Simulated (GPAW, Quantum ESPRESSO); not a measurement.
A computed O K-edge spectrum of one site in a crystal of Cr, O and Sr, with its zero at a photon energy of about 522.3 eV (LDA puts this hole about 4 eV below PBE, itself good to a few eV). Method: GPAW, LDA + U, excited-electron core hole (neutral cell) in a small cell, dipole transitions, broadening that rises with energy.

Energy from the lowest empty level; intensity scaled to a mean of 1 over the first 20 eV:

```csv
E (eV),intensity
-2.00,0.00
-1.25,0.00
-0.50,0.00
0.25,0.00
1.00,0.00
1.75,0.00
2.50,0.03
3.25,0.63
4.00,1.00
4.75,1.05
5.50,0.76
6.25,1.65
7.00,2.02
7.75,1.89
8.50,1.44
9.25,0.78
10.00,0.52
10.75,0.61
11.50,0.83
12.25,1.23
13.00,1.64
13.75,1.90
14.50,2.01
15.25,1.89
16.00,1.46
16.75,0.95
17.50,0.60
18.25,0.50
19.00,0.57
19.75,0.72
20.50,0.87
21.25,0.97
22.00,0.97
22.75,0.89
23.50,0.76
24.25,0.64
25.00,0.56
25.75,0.50
26.50,0.48
27.25,0.48
28.00,0.52
28.75,0.58
29.50,0.64
30.25,0.70
31.00,0.76
31.75,0.82
```

**Question.** What surroundings does the absorber have?

A K edge sees empty p states; the first features are O p mixed into the empty d states of the Cr neighbours, and the broad ones above probably into the cations' higher empty bands. It is atom 5 of SrCrO3 (Pm-3m), with 2 Cr at 1.95 Å (linear, site symmetry 4/mmm). Its main maxima below 24 eV lie at 3.8 eV (1.05), 4.7 eV (1.06), 7.0 eV (2.02), 14.6 eV (2.02) and 21.7 eV (0.98). A near-edge spectrum doesn't fix the structure by itself; it is matched against candidates. The hole lies in one spin channel, while the script sums the empty states of both and takes the lower zero; where the two channels are split, this blurs and shifts the curve. The unit cell's mesh shows no gap over 0.35 eV. That is right for a metallic compound; for a small-gap or correlated insulator it would be the fault of the functional or of the assumed magnetic order, and the hole would be screened too well. The spins start antiferromagnetically in a simple order, which needn't be the measured one; gap and edge can depend on it. The holes are only 5.5 Å apart, so the shape is probably not converged with cell size; no larger cell was run here. The mesh is coarse (0.28 Å⁻¹ between points), so small maxima may be mesh ripples. The structure is a computed Materials Project entry and may be a hypothetical form.

Run times and hardware (GPAW, LDA+U, spin-polarised, SrCrO3, 10 atoms, cutoff 500 eV), all on 4 MPI ranks of Arm Neoverse V1, shared host:

| run | k-mesh | spectrum's k-mesh | empty bands | core hole | wall time |
| --- | --- | --- | --- | --- | --- |
| SCF | 5×5×5 | – | – | – | 2.1 min |
| core-level spectrum | 4×4×4 | 5×5×5 | 83 | XCH | 3 min |

[Banner, clock and machine lines of the logs are left out without a mark of their own.]

[Logs are printed without paths, hosts, clocks, repeated set-up lines and the standing remarks that a program may print on its own settings, such as how far it seeks lower states.]

[Hosts, paths, dates, database ids (printed as entryN), source tags and the programs' standing remarks are cut or masked in the printed files.]

[Lists of maxima count a maximum above −3 eV only where it reaches 4 % of the highest in the window and stands out from its surroundings by 2 % of it (1.5 % where it reaches 55 %); shoulders and weaker maxima are passed over, and of the rest the first, up to two pre-edge ones and the few strongest are named.]

[This study's Quantum ESPRESSO runs used version 7.5.]
